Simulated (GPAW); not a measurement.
**Cost against accuracy in the optics of TePb**

Aim: to see which settings the spectrum of TePb depends on, and what each costs.

Program: GPAW 26.7.0. Level of theory: DFT, LDA, plane-wave PAW (GPAW data sets), scalar-relativistic, RPA, optical limit. Results are calculated unless marked as measured.

### 1. The structure

The structure is cubic, space group Fm-3m (No. 225). Conventional cell: a = 6.462 Å, b = 6.462 Å, c = 6.462 Å, α = 90.00°, β = 90.00°, γ = 90.00°. Nearest to Pb lie 6 Te at 3.23 Å. Nearest to Te lie 6 Pb at 3.23 Å. Farther neighbours and most contacts between anions are not listed.

Coordinates:

```
Pb Te
1.0
     0.00000    3.23100    3.23100
     3.23100    0.00000    3.23100
     3.23100    3.23100    0.00000
Pb Te
1 1
Direct
  0.00000 0.00000 0.00000
  0.50000 0.50000 0.50000
```

### 2. Bands for the response

At the fixed density, many empty bands are solved on the mesh of the response, since the spectrum sums over them.

This step: DFT, LDA, plane-wave PAW (GPAW data sets), scalar-relativistic, bands at fixed density (GPAW 26.7.0).

nscf.py

```python
from ase.dft.bandgap import bandgap
from gpaw import GPAW, FermiDirac

calc = GPAW('gs.gpw').fixed_density(kpts={'size': (16, 16, 16), 'gamma': True}, nbands=26, convergence={'bands': 20},
                                    occupations=FermiDirac(0.001), txt='nscf.txt')
print('gap (eV)', bandgap(calc, output=None)[0])
print('direct gap (eV)', bandgap(calc, direct=True, output=None)[0])
calc.write('full.gpw', mode='all')
```

Launch:

```
OMP_NUM_THREADS=1 python nscf.py
```

Numbers of over 12 decimals in the logs are rounded to 6 here.

The program printed:

```text
Diagonalizing LCAO Hamiltonian
Converting LCAO to pw mode
convergence criteria:
- Maximum integral of absolute [eigenst]ate change: 4e-08 eV^2 / valence electron
maximum number of iterations: 150

SCF iterations
|iter     |      energy | eigst |  dens |
|iter:   1||             | +2.67 |       |
|iter:   2||             | +1.01 |       |
|iter:   3||             | -0.28 |       |
[...]
|iter:   7||             | -5.31 |       |
|iter:   8||             | -6.58 |       |
|iter:   9||             | -7.46c|       |
SCF steps: 9
  __  _  _
 | _ |_)|_||  |
 |__||  | ||/\| - 26.7.0

Versions:
  Python: 3.12.14
  ASE:    3.29.0
  Numpy:  2.5.5
  Scipy:  1.18.1
  Libxc:  7.0.0

Input parameters:
  mode=PW(ecut=400.0),
  convergence={'bands': 20},
  gpts=array([24, 24, 24]),
  kpts=MonkhorstPack(size=(16, 16, 16), gamma=True),
  maxiter=150,
  nbands=26,
  occupations=Occupations(name='fermi-dirac', width=0.001, fixmagmom=False),
  parallel={},
  xc=XC(name='LDA')

--- standard output ---
gap (eV) 0.616531
direct gap (eV) 0.616531
```

Elapsed: 92 s, on 1 thread of Arm Neoverse V1, shared host; peak memory 0.26 GiB.

Read-outs, printed or worked out from the files:

- gap on the k-mesh: 0.6165 eV
- direct gap on the mesh: 0.6165 eV

### 3. Dielectric function, RPA

Local fields let the induced charge screen the field inside the cell, which as a rule lowers ε, most along directions where the density is uneven.

This step: DFT, LDA, plane-wave PAW (GPAW data sets), scalar-relativistic, RPA, optical limit (GPAW 26.7.0).

df.py

```python
from gpaw.response.df import DielectricFunction

df = DielectricFunction('full.gpw', frequencies={'type': 'nonlinear', 'domega0': 0.03, 'omega2': 8},
                        ecut=50,
                        eta=0.05,
                        nbands=20,
                        txt='df.txt')
for direction in ['x']:
    df.get_dielectric_function(xc='RPA', direction=direction, filename=f'df_{direction}.csv')
```

Launch:

```
OMP_NUM_THREADS=1 python df.py
```

The program printed:

```text
Using integrator: PointIntegrator
NonLinearFrequencyDescriptor(from 0.000 to 31.689 eV, 401 points)
Nonperiodic BCs:  [False False False]
Using integrator: PointIntegrator
NonLinearFrequencyDescriptor(from 0.000 to 31.689 eV, 401 points)
Nonperiodic BCs:  [False False False]

Calculating chi0 body with:
    Ground state adapter containing:
    Number of spins: 1
    Number of kpoints: 4096
    Number of irreducible kpoints: 145
    Number of completely occupied states: 10
    Number of partially occupied states: 10

    Linear response parametrization:
    q_c: [0.0, 0.0, 0.0]
[...]
Calculating chi0 optical extensions with:
    Ground state adapter containing:
    Number of spins: 1
    Number of kpoints: 4096
    Number of irreducible kpoints: 145
    Number of completely occupied states: 10
    Number of partially occupied states: 10

    Linear response parametrization:
    Number of frequency points: 401
    Planewave cutoff: 50.0
    Number of bands: 20
    Number of planewaves: 59
    Broadening (eta): 0.05
Integrating chi0 head and wings.

Symmetries of q_c:
    Direct symmetries (Uq -> q): 48
    Indirect symmetries (TUq -> q): 0
In total 48 allowed symmetries.

145 groups of equivalent kpoints. 96.4599609375% reduction.

Integral kind: spectral function wings
```

Elapsed: 17 s, on 1 thread; peak memory 0.29 GiB.

Read-outs, printed or worked out from the files:

- electronic dielectric constant ε∞, mean over x, y and z (by symmetry where fewer were run): 30.03

Sum at mesh points, not converged in k; values under the direct gap are tails of Lorentzian lines. The Im ε, E ∥ x by photon energy; read off at these points:

```tsv
photon energy (eV)	Im ε, E ∥ x
0.000	0
0.250	0.238
0.500	0.640
0.750	1.28
1.000	6.28
1.250	10.8
1.500	40.6
1.697	89.1
1.750	86.6
2.000	58.2
2.250	38.6
2.500	30.4
2.750	16.3
3.000	11.3
3.250	6.77
3.500	6.77
3.750	5.18
4.000	2.63
4.250	2.85
4.500	2.21
4.750	1.74
5.000	1.52
5.250	1.83
5.500	2.20
5.750	2.32
6.000	2.90
6.250	3.30
6.500	3.29
6.750	3.56
7.000	3.63
7.250	3.37
7.500	2.99
7.750	2.62
8.000	1.86
8.250	1.93
8.500	1.62
8.750	1.35
9.000	1.40
9.250	1.39
9.500	1.13
9.750	1.42
10.000	1.29
10.250	1.26
```

The Im ε, E ∥ x has its highest peak at 1.70 eV. 

### 4. Scissors of 0.5 eV

The gap is opened by hand; the transitions move up and the static response falls.

Changes to df.py since step 3:

```diff
@@ -6,2 +6,3 @@
                         nbands=20,
+                        eshift=0.5,
                         txt='df.txt')
```

Launch:

```
OMP_NUM_THREADS=1 python df.py
```

The program printed:

```text
Using integrator: PointIntegrator
NonLinearFrequencyDescriptor(from 0.000 to 31.689 eV, 401 points)
Nonperiodic BCs:  [False False False]
Using integrator: PointIntegrator
NonLinearFrequencyDescriptor(from 0.000 to 31.689 eV, 401 points)
Nonperiodic BCs:  [False False False]

Calculating chi0 body with:
    Ground state adapter containing:
    Number of spins: 1
    Number of kpoints: 4096
    Number of irreducible kpoints: 145
    Number of completely occupied states: 10
    Number of partially occupied states: 10

    Linear response parametrization:
    q_c: [0.0, 0.0, 0.0]
[...]
Calculating chi0 optical extensions with:
    Ground state adapter containing:
    Number of spins: 1
    Number of kpoints: 4096
    Number of irreducible kpoints: 145
    Number of completely occupied states: 10
    Number of partially occupied states: 10

    Linear response parametrization:
    Number of frequency points: 401
    Planewave cutoff: 50.0
    Number of bands: 20
    Number of planewaves: 59
    Broadening (eta): 0.05
Integrating chi0 head and wings.

Symmetries of q_c:
    Direct symmetries (Uq -> q): 48
    Indirect symmetries (TUq -> q): 0
In total 48 allowed symmetries.

145 groups of equivalent kpoints. 96.4599609375% reduction.

Integral kind: spectral function wings
```

Wall time 18 s (1 thread); peak memory 0.29 GiB.

This step gave:

```
electronic dielectric constant ε∞, mean over x, y and z (by symmetry where fewer were run) : 24.19
```

The runs together. Table of Im ε by photon energy; read off at these points:

```tsv
photon energy (eV)	base run	scissors of 0.5 eV
0.000	0	0
0.250	0.238	0.104
0.500	0.640	0.227
0.750	1.28	0.399
1.000	6.28	0.762
1.250	10.8	1.38
1.500	40.6	6.31
1.697	89.1	9.14
1.750	86.6	11.1
2.000	58.2	40.8
2.206	39.7	90.5
2.250	38.6	87.1
2.500	30.4	58.8
2.750	16.3	39.0
3.000	11.3	30.3
3.250	6.77	16.5
3.500	6.77	11.4
3.750	5.18	6.84
4.000	2.63	6.86
4.250	2.85	5.20
4.500	2.21	2.67
4.750	1.74	2.90
5.000	1.52	2.23
5.250	1.83	1.79
5.500	2.20	1.55
5.750	2.32	1.85
6.000	2.90	2.21
6.250	3.30	2.34
6.500	3.29	2.97
6.750	3.56	3.33
7.000	3.63	3.32
7.250	3.37	3.60
7.500	2.99	3.65
7.750	2.62	3.40
8.000	1.86	3.02
8.250	1.93	2.65
8.500	1.62	1.86
8.750	1.35	1.96
9.000	1.40	1.64
9.250	1.39	1.37
9.500	1.13	1.40
9.750	1.42	1.40
10.000	1.29	1.14
10.250	1.26	1.45
```

ε∞ goes from 30.0 to 24.2, at about the same cost with the bands' step included (this step alone took 18 s, against 17 s).

The Im ε (base run) has its highest peak at 1.70 eV. 

### 5. Fewer bands

Transitions reach only as high as the empty bands summed, and the bands left out also lower the static response.

Changes to df.py since step 4:

```diff
@@ -5,4 +5,3 @@
                         eta=0.05,
-                        nbands=20,
-                        eshift=0.5,
+                        nbands=13,
                         txt='df.txt')
```

Launch:

```
OMP_NUM_THREADS=1 python df.py
```

The program printed:

```text
Using integrator: PointIntegrator
NonLinearFrequencyDescriptor(from 0.000 to 22.440 eV, 347 points)
Nonperiodic BCs:  [False False False]
Using integrator: PointIntegrator
NonLinearFrequencyDescriptor(from 0.000 to 22.440 eV, 347 points)
Nonperiodic BCs:  [False False False]

Calculating chi0 body with:
    Ground state adapter containing:
    Number of spins: 1
    Number of kpoints: 4096
    Number of irreducible kpoints: 145
    Number of completely occupied states: 10
    Number of partially occupied states: 10

    Linear response parametrization:
    q_c: [0.0, 0.0, 0.0]
[...]
Calculating chi0 optical extensions with:
    Ground state adapter containing:
    Number of spins: 1
    Number of kpoints: 4096
    Number of irreducible kpoints: 145
    Number of completely occupied states: 10
    Number of partially occupied states: 10

    Linear response parametrization:
    Number of frequency points: 347
    Planewave cutoff: 50.0
    Number of bands: 13
    Number of planewaves: 59
    Broadening (eta): 0.05
Integrating chi0 head and wings.

Symmetries of q_c:
    Direct symmetries (Uq -> q): 48
    Indirect symmetries (TUq -> q): 0
In total 48 allowed symmetries.

145 groups of equivalent kpoints. 96.4599609375% reduction.

Integral kind: spectral function wings
```

Elapsed: 11 s, on 1 thread; peak memory 0.28 GiB.

Numbers from this step:

```
electronic dielectric constant ε∞, mean over x, y and z (by symmetry where fewer were run) : 29.59
```

The runs together. Table of Im ε by photon energy; read off at these points:

```tsv
photon energy (eV)	base run	fewer bands
0.00	0	0
0.50	0.640	0.640
1.00	6.28	6.27
1.50	40.6	40.5
1.70	89.1	88.6
2.00	58.2	58.3
2.50	30.4	31.1
3.00	11.3	-
3.50	6.77	-
4.00	2.63	-
4.50	2.21	-
5.00	1.52	-
5.50	2.20	-
6.00	2.90	-
6.50	3.29	-
7.00	3.63	-
7.50	2.99	-
8.00	1.86	-
8.50	1.62	-
9.00	1.40	-
9.50	1.13	-
10.00	1.29	-
```

ε∞ goes from 30.0 to 29.6, at about the same cost with the bands' step included (this step alone took 11 s, against 17 s).

The Im ε (base run) has its highest peak at 1.70 eV. 

### 6. Another setting tried

In this try the input is made faulty on purpose, to show what that does.

Changes to df.py since step 5:

```diff
@@ -5,3 +5,3 @@
                         eta=0.05,
-                        nbands=13,
+                        nbands=11,
                         txt='df.txt')
```

Launch:

```
OMP_NUM_THREADS=1 python df.py
```

The program printed:

```text
Using integrator: PointIntegrator
NonLinearFrequencyDescriptor(from 0.000 to 20.694 eV, 334 points)
Nonperiodic BCs:  [False False False]
Using integrator: PointIntegrator
NonLinearFrequencyDescriptor(from 0.000 to 20.694 eV, 334 points)
Nonperiodic BCs:  [False False False]

Calculating chi0 body with:
    Ground state adapter containing:
    Number of spins: 1
    Number of kpoints: 4096
    Number of irreducible kpoints: 145
    Number of completely occupied states: 10
    Number of partially occupied states: 10

    Linear response parametrization:
    q_c: [0.0, 0.0, 0.0]
    Number of frequency points: 334
    Planewave cutoff: 50.0
    Number of bands: 11
    Number of planewaves: 59
    Broadening (eta): 0.05

Integrating chi0 body.

Symmetries of q_c:
    Direct symmetries (Uq -> q): 48
    Indirect symmetries (TUq -> q): 0
In total 48 allowed symmetries.

145 groups of equivalent kpoints. 96.4599609375% reduction.

Integral kind: spectral function

Calculating chi0 optical extensions with:
    Ground state adapter containing:
    Number of spins: 1
    Number of kpoints: 4096
    Number of irreducible kpoints: 145
    Number of completely occupied states: 10
    Number of partially occupied states: 10

    Linear response parametrization:
    Number of frequency points: 334
    Planewave cutoff: 50.0
    Number of bands: 11
    Number of planewaves: 59
    Broadening (eta): 0.05
Integrating chi0 head and wings.

Symmetries of q_c:
    Direct symmetries (Uq -> q): 48
    Indirect symmetries (TUq -> q): 0
In total 48 allowed symmetries.

145 groups of equivalent kpoints. 96.4599609375% reduction.

Integral kind: spectral function wings
```

Wall time 8.7 s (1 thread); peak memory 0.28 GiB.

The run finished. A setting was moved off its sound value on purpose, so it serves as a test and not as the result.

The fault put into the input: too few bands in the response.

The base run's input doesn't have this fault.

ε∞ goes from 30.0 to 23.4, at about the same cost with the bands' step included (this step alone took 8.7 s, against 17 s).

The runs together. Im ε against photon energy; read off at these points:

```tsv
photon energy (eV)	sound run	this run
0.00	0	0
0.50	0.640	0.535
1.00	6.28	5.66
1.50	40.6	29.1
1.70	89.1	75.1
1.84	87.8	81.0
2.00	58.2	56.0
2.50	30.4	25.5
3.00	11.3	6.21
3.50	6.77	4.10
4.00	2.63	1.19
4.50	2.21	0.907
5.00	1.52	0.621
5.50	2.20	0.425
6.00	2.90	1.60
6.50	3.29	0.630
7.00	3.63	0.0817
7.50	2.99	0.0446
8.00	1.86	0.0405
8.50	1.62	0.137
9.00	1.40	0.215
9.50	1.13	0.305
10.00	1.29	0.391
```

### 7. Tetrahedron sum

Tetrahedron integration interpolates energies linearly between mesh points.

Changes to df.py since step 6:

```diff
@@ -5,3 +5,4 @@
                         eta=0.05,
-                        nbands=11,
+                        nbands=20,
+                        integrationmode='tetrahedron integration',
                         txt='df.txt')
```

Launch:

```
OMP_NUM_THREADS=1 python df.py
```

The program printed:

```text
Using integrator: TetrahedronIntegrator
NonLinearFrequencyDescriptor(from 0.000 to 31.689 eV, 401 points)
Nonperiodic BCs:  [False False False]
Using integrator: TetrahedronIntegrator
NonLinearFrequencyDescriptor(from 0.000 to 31.689 eV, 401 points)
Nonperiodic BCs:  [False False False]

Calculating chi0 body with:
    Ground state adapter containing:
    Number of spins: 1
    Number of kpoints: 4096
    Number of irreducible kpoints: 145
    Number of completely occupied states: 10
    Number of partially occupied states: 10

    Linear response parametrization:
[...]
Calculating chi0 optical extensions with:
    Ground state adapter containing:
    Number of spins: 1
    Number of kpoints: 4096
    Number of irreducible kpoints: 145
    Number of completely occupied states: 10
    Number of partially occupied states: 10

    Linear response parametrization:
    Number of frequency points: 401
    Planewave cutoff: 50.0
    Number of bands: 20
    Number of planewaves: 59
    Broadening (eta): 0.05
Integrating chi0 head and wings.

Symmetries of q_c:
    Direct symmetries (Uq -> q): 48
    Indirect symmetries (TUq -> q): 0
In total 48 allowed symmetries.

145 groups of equivalent kpoints. 96.4599609375% reduction.
```

Elapsed: 20 s, on 1 thread; peak memory 0.3 GiB.

Read-outs, printed or worked out from the files:

- electronic dielectric constant ε∞, mean over x, y and z (by symmetry where fewer were run): 28.33

The tetrahedron sum gives smoother curves; where it departs from the point sum, at least one of the two isn't converged on this mesh.

The runs together. Table of Im ε by photon energy; read off at these points:

```tsv
photon energy (eV)	base run	tetrahedron sum
0.000	0	0
0.250	0.238	0.180
0.500	0.640	0.418
0.750	1.28	0.973
1.000	6.28	2.83
1.250	10.8	8.70
1.500	40.6	22.7
1.697	89.1	46.6
1.750	86.6	54.3
2.000	58.2	75.3
2.250	38.6	57.6
2.500	30.4	37.7
2.750	16.3	25.0
3.000	11.3	17.2
3.250	6.77	11.7
3.500	6.77	8.15
3.750	5.18	5.90
4.000	2.63	4.47
4.250	2.85	3.49
4.500	2.21	2.80
4.750	1.74	2.29
5.000	1.52	2.03
5.250	1.83	2.08
5.500	2.20	2.41
5.750	2.32	2.39
6.000	2.90	2.81
6.250	3.30	3.12
6.500	3.29	3.21
6.750	3.56	3.57
7.000	3.63	3.62
7.250	3.37	3.35
7.500	2.99	2.95
7.750	2.62	2.57
8.000	1.86	2.12
8.250	1.93	1.82
8.500	1.62	1.69
8.750	1.35	1.56
9.000	1.40	1.41
9.250	1.39	1.31
9.500	1.13	1.31
9.750	1.42	1.35
10.000	1.29	1.33
10.250	1.26	1.29
```

ε∞ goes from 30.0 to 28.3, at about the same cost with the bands' step included (this step alone took 20 s, against 17 s).

### 8. Local-field cutoff, 20 eV

Local fields come from the short-wavelength part of the response; the cutoff sets how many plane waves describe it.

df.py

```python
from gpaw.response.df import DielectricFunction

df = DielectricFunction('full.gpw', frequencies={'type': 'nonlinear', 'domega0': 0.03, 'omega2': 8},
                        ecut=20,
                        eta=0.05,
                        nbands=20,
                        txt='df.txt')
for direction in ['x']:
    df.get_dielectric_function(xc='RPA', direction=direction, filename=f'df_{direction}.csv')
```

Launch:

```
OMP_NUM_THREADS=1 python df.py
```

The program printed:

```text
Using integrator: PointIntegrator
NonLinearFrequencyDescriptor(from 0.000 to 31.689 eV, 401 points)
Nonperiodic BCs:  [False False False]
Using integrator: PointIntegrator
NonLinearFrequencyDescriptor(from 0.000 to 31.689 eV, 401 points)
Nonperiodic BCs:  [False False False]

Calculating chi0 body with:
    Ground state adapter containing:
    Number of spins: 1
    Number of kpoints: 4096
    Number of irreducible kpoints: 145
    Number of completely occupied states: 10
    Number of partially occupied states: 10

    Linear response parametrization:
    q_c: [0.0, 0.0, 0.0]
[...]
Calculating chi0 optical extensions with:
    Ground state adapter containing:
    Number of spins: 1
    Number of kpoints: 4096
    Number of irreducible kpoints: 145
    Number of completely occupied states: 10
    Number of partially occupied states: 10

    Linear response parametrization:
    Number of frequency points: 401
    Planewave cutoff: 20.0
    Number of bands: 20
    Number of planewaves: 15
    Broadening (eta): 0.05
Integrating chi0 head and wings.

Symmetries of q_c:
    Direct symmetries (Uq -> q): 48
    Indirect symmetries (TUq -> q): 0
In total 48 allowed symmetries.

145 groups of equivalent kpoints. 96.4599609375% reduction.

Integral kind: spectral function wings
```

Elapsed: 16 s, on 1 thread; peak memory 0.24 GiB.

Read-outs, printed or worked out from the files:

| Property | Result |
| --- | --- |
| electronic dielectric constant ε∞, mean over x, y and z (by symmetry where fewer were run) | 31.33 |

The local-field cutoff is low, so local fields may not be converged.

The runs together. Im ε against photon energy; read off at these points:

```tsv
photon energy (eV)	base run	local-field cutoff, 20 eV
0.000	0	0
0.250	0.238	0.257
0.500	0.640	0.696
0.750	1.28	1.40
1.000	6.28	6.88
1.250	10.8	12.3
1.500	40.6	46.1
1.697	89.1	100
1.750	86.6	94.7
2.000	58.2	58.4
2.250	38.6	38.0
2.500	30.4	27.7
2.750	16.3	15.4
3.000	11.3	10.6
3.250	6.77	6.23
3.500	6.77	6.36
3.750	5.18	4.63
4.000	2.63	2.44
4.250	2.85	2.62
4.500	2.21	2.04
4.750	1.74	1.61
5.000	1.52	1.41
5.250	1.83	1.74
5.500	2.20	2.20
5.750	2.32	2.31
6.000	2.90	2.93
6.250	3.30	3.29
6.500	3.29	3.30
6.750	3.56	3.57
7.000	3.63	3.63
7.250	3.37	3.38
7.500	2.99	2.97
7.750	2.62	2.62
8.000	1.86	1.84
8.250	1.93	1.92
8.500	1.62	1.60
8.750	1.35	1.35
9.000	1.40	1.40
9.250	1.39	1.37
9.500	1.13	1.17
9.750	1.42	1.46
10.000	1.29	1.31
10.250	1.26	1.31
```

ε∞ goes from 30.0 to 31.3, at about the same cost with the bands' step included (this step alone took 16 s, against 17 s).

### 9. Cost and result

Missteps, static runs and runs along another axis are left out of this table.

Times include the step that made the bands; memory is that of the last step alone.

Times are for 1 thread of Arm Neoverse V1, shared host. The runs compared:

```tsv
no.	run	electronic dielectric constant ε∞, mean over x, y and z (by symmetry where fewer were run)	time	memory (GiB)
1	dielectric function, RPA	30.03	1.8 min	0.29
2	scissors of 0.5 eV	24.19	1.8 min	0.29
3	fewer bands	29.59	1.7 min	0.28
4	tetrahedron sum	28.33	1.9 min	0.3
5	local-field cutoff, 20 eV	31.33	1.8 min	0.24
```

### 10. Results

| Quantity | Value |
| --- | --- |
| electronic dielectric constant ε∞, mean over x, y and z (by symmetry where fewer were run) (RPA) | 30.0 |

In words: ε∞, missteps apart, moves most in “scissors of 0.5 eV” (-19 %), “tetrahedron sum” (-6 %) and “local-field cutoff, 20 eV” (+4 %). On the mesh the gap is 0.62 eV and the least direct gap 0.62 eV. Across the runs of step 9 the electronic dielectric constant ε∞, mean over x, y and z (by symmetry where fewer were run) runs from 24.2 (scissors of 0.5 eV) to 31.3 (local-field cutoff, 20 eV). Excitons and phonon-assisted transitions are missing; LDA gaps are as a rule too small, which pulls the onset down and ε∞ up, while the missing spin-orbit coupling works the other way with such heavy atoms. Spin-orbit coupling is left out although heavy atoms are present. The curves end at 10 eV, about where the summed bands run out. In the base run the sum runs over mesh points 0.11 Å⁻¹ apart with no interpolation, so peaks are partly noise of the mesh; over so small a direct gap single mesh points weigh heavily, so ε∞, n and their changes from run to run can be far off.

[Machine, clock and banner lines and Python warnings are left out of the logs.]

[Logs are printed without paths, hosts, clocks, repeated set-up lines and the standing remarks that a program may print on its own settings, such as how far it seeks lower states.]

[Hosts, paths, dates, database ids (printed as entryN), source tags and the programs' standing remarks are cut or masked in the printed files.]
